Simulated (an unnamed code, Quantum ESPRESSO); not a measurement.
# AgBr: vibrational entropy S against temperature, fitted and tested on a withheld row

The database entry behind the starting cell differs from later determinations by our own check (about 0.6 % short of the room-temperature cell), so it need not match the best structure at ambient conditions.

System: AgBr, 1 Ag and 1 Br in the cell, space group Fm-3m. Cell as run: a = 3.949, b = 3.949, c = 3.949 Å, angles 60.0, 60.0, 60.0°, 2 atoms.

Method: DFT LDA, scalar-relativistic, plane waves, JTH PAW pseudopotentials (Quantum ESPRESSO 7.5). Settings shared by all rows: cutoff 40 Ry, 12×12×12 k-mesh, fixed occupations, 4×4×4 q-mesh, acoustic sum rule “simple”, DOS mesh 14×14×14. QE JTH and the unnamed code, PAW differ by 0.7 cm⁻¹ in the root mean square and by 1.0 cm⁻¹ at most, 0.7 % of the highest mode compared (acoustic modes at Γ left out; ph.x's values are those before the sum rule); the two use different potentials, and the cell was not relaxed for the second set. These are harmonic frequencies at zero temperature: anharmonic shifts and linewidths and thermal expansion are left out.

Harmonic thermodynamic functions per atom, summed over the density of states scaled to three modes an atom; melting is ignored.

The table, with one value held back:

| temperature (K) | vibrational entropy S (J/mol-atom/K) |
| --- | --- |
| 0 | 0.00 |
| 50 | 11.24 |
| 100 | 24.42 |
| 200 | 40.44 |
| 300 | 50.31 |
| 400 | 57.40 |
| 500 | ? |
| 600 | 67.45 |
| 700 | 71.28 |
| 800 | 74.60 |
| 900 | 77.53 |
| 1000 | 80.16 |

**Question.** What vibrational entropy S should the row at temperature = 500 K hold? Fit a suitable law to the other rows.

**Law.** At high temperature the harmonic entropy is S = 3R [ln(T/θ₀) + 1] + b/T², with kθ₀ the geometric mean of ħω, so S − 3R ln T is a straight line in 1/T² (3R = 24.943 J/(mol K), T in K). Only rows from 300 K up are used. In symbols, S − 3R ln T = c0 + c1 (10⁴/T²), with vibrational entropy S in J/mol-atom/K.

**Fit.** Least squares on 7 rows: the means are 0.0371096 for 10⁴/T² and -92.0959 for S − 3R ln T; the sums about the means are Sxx = 0.00829651 and Sxy = 0.015177. So c1 = Sxy/Sxx = 1.8293 and c0 = -92.0959 − c1 × 0.0371096 = -92.1638.

| temperature (K) | 10⁴/T² | S − 3R ln T | computed | fit | computed − fit |
| --- | --- | --- | --- | --- | --- |
| 300 | 0.11111 | -91.9617 | 50.31 | 50.311 | -0.001 |
| 400 | 0.0625 | -92.0475 | 57.40 | 57.398 | 0.002 |
| 600 | 0.027778 | -92.1112 | 67.45 | 67.448 | 0.002 |
| 700 | 0.020408 | -92.1262 | 71.28 | 71.280 | 0.000 |
| 800 | 0.015625 | -92.1369 | 74.60 | 74.602 | -0.002 |
| 900 | 0.012346 | -92.1449 | 77.53 | 77.534 | -0.004 |
| 1000 | 0.01 | -92.1429 | 80.16 | 80.157 | 0.003 |

The intercept is 3R (1 − ln θ₀), so θ₀ = exp(1 − c0/3R) = 109 K, or 76 cm⁻¹.

**Prediction.** At temperature = 500 K, 10⁴/T² = 0.04, the fit gives S − 3R ln T = -92.0906, so the law predicts 62.923 J/mol-atom/K. The computed value is 62.92 J/mol-atom/K, within one unit of its last digit of the prediction. The row lies between fitted rows, so this is an interpolation.

Measured cost of this study's runs, whether or not they are used above (LDA, AgBr, 2 atoms, k-mesh 12×12×12, cutoff 40 Ry), on shared hosts:

| program | run | q-mesh | hardware | wall time |
| --- | --- | --- | --- | --- |
| Quantum ESPRESSO's pw.x | SCF | – | 4 MPI ranks of Arm Neoverse V2 | 4.4 s |
| Quantum ESPRESSO's ph.x | phonons by linear response | 4×4×4 | 4 MPI ranks of Arm Neoverse V2 | 30 min |
| Quantum ESPRESSO's matdyn.x | phonon density of states | 4×4×4 | 1 thread of Arm Neoverse V2 | 3.2 s |

Each time is that of one step. Some steps read the files of earlier runs, which need not all be listed here.

[Hosts, paths, dates, database ids (printed as entryN), source tags and the programs' standing remarks are cut or masked in the printed files.]
